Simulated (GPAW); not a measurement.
InP (F-43m), treated twice.

The database entry behind the starting cell differs from later determinations by our own check (0.1 to 0.3 % short, probably kX units), so it need not match the best structure at ambient conditions.

```
In P
1.0
     0.00000    2.93050    2.93050
     2.93050    0.00000    2.93050
     2.93050    2.93050    0.00000
In P
1 1
Direct
  0.00000 0.00000 0.00000
  0.25000 0.25000 0.25000
```

The cell and positions come from the Crystallography Open Database and are kept as given unless a step says otherwise.

The first (GPAW, one-shot HSE06 on PBE, PAW, 6×6×6 mesh, static) moved the gap on the mesh from 0.71 eV to 1.39 eV.

Q: What gap does the second give (GPAW, one-shot PBE0 on PBE, PAW, 6×6×6 mesh, static)?

2.01 eV, that is +0.62 eV from the first. A hybrid holds a fixed share of exchange, and no screening is computed.

Wall times in the study that this comes from, which may hold more runs than are used here (GPAW, InP, 2 atoms, cutoff 450 eV), all on 4 MPI ranks of Intel Xeon Platinum 8259CL at 2.50GHz (Skylake/Cascade Lake), shared host:

| run | level | k-mesh | wall time |
| --- | --- | --- | --- |
| SCF | PBE | 8×8×8 | 7.3 s |
| hybrid levels | HSE06 on PBE | 6×6×6 | 7 s |
| hybrid levels | PBE0 on PBE | 6×6×6 | 9.6 s |

Each time is that of one step. Some steps read the files of earlier runs, which need not all be listed here.

[Paths, hosts, dates, memory and timing lines, banners, echoed tables and standing remarks are left out of the program output.]

[Logs are printed without paths, hosts, clocks, repeated set-up lines and the standing remarks that a program may print on its own settings, such as how far it seeks lower states.]

[Runs of the session that timed out or met a known fault of the program may be left out.]

[Hosts, paths, dates, database ids (printed as entryN), source tags and the programs' standing remarks are cut or masked in the printed files.]
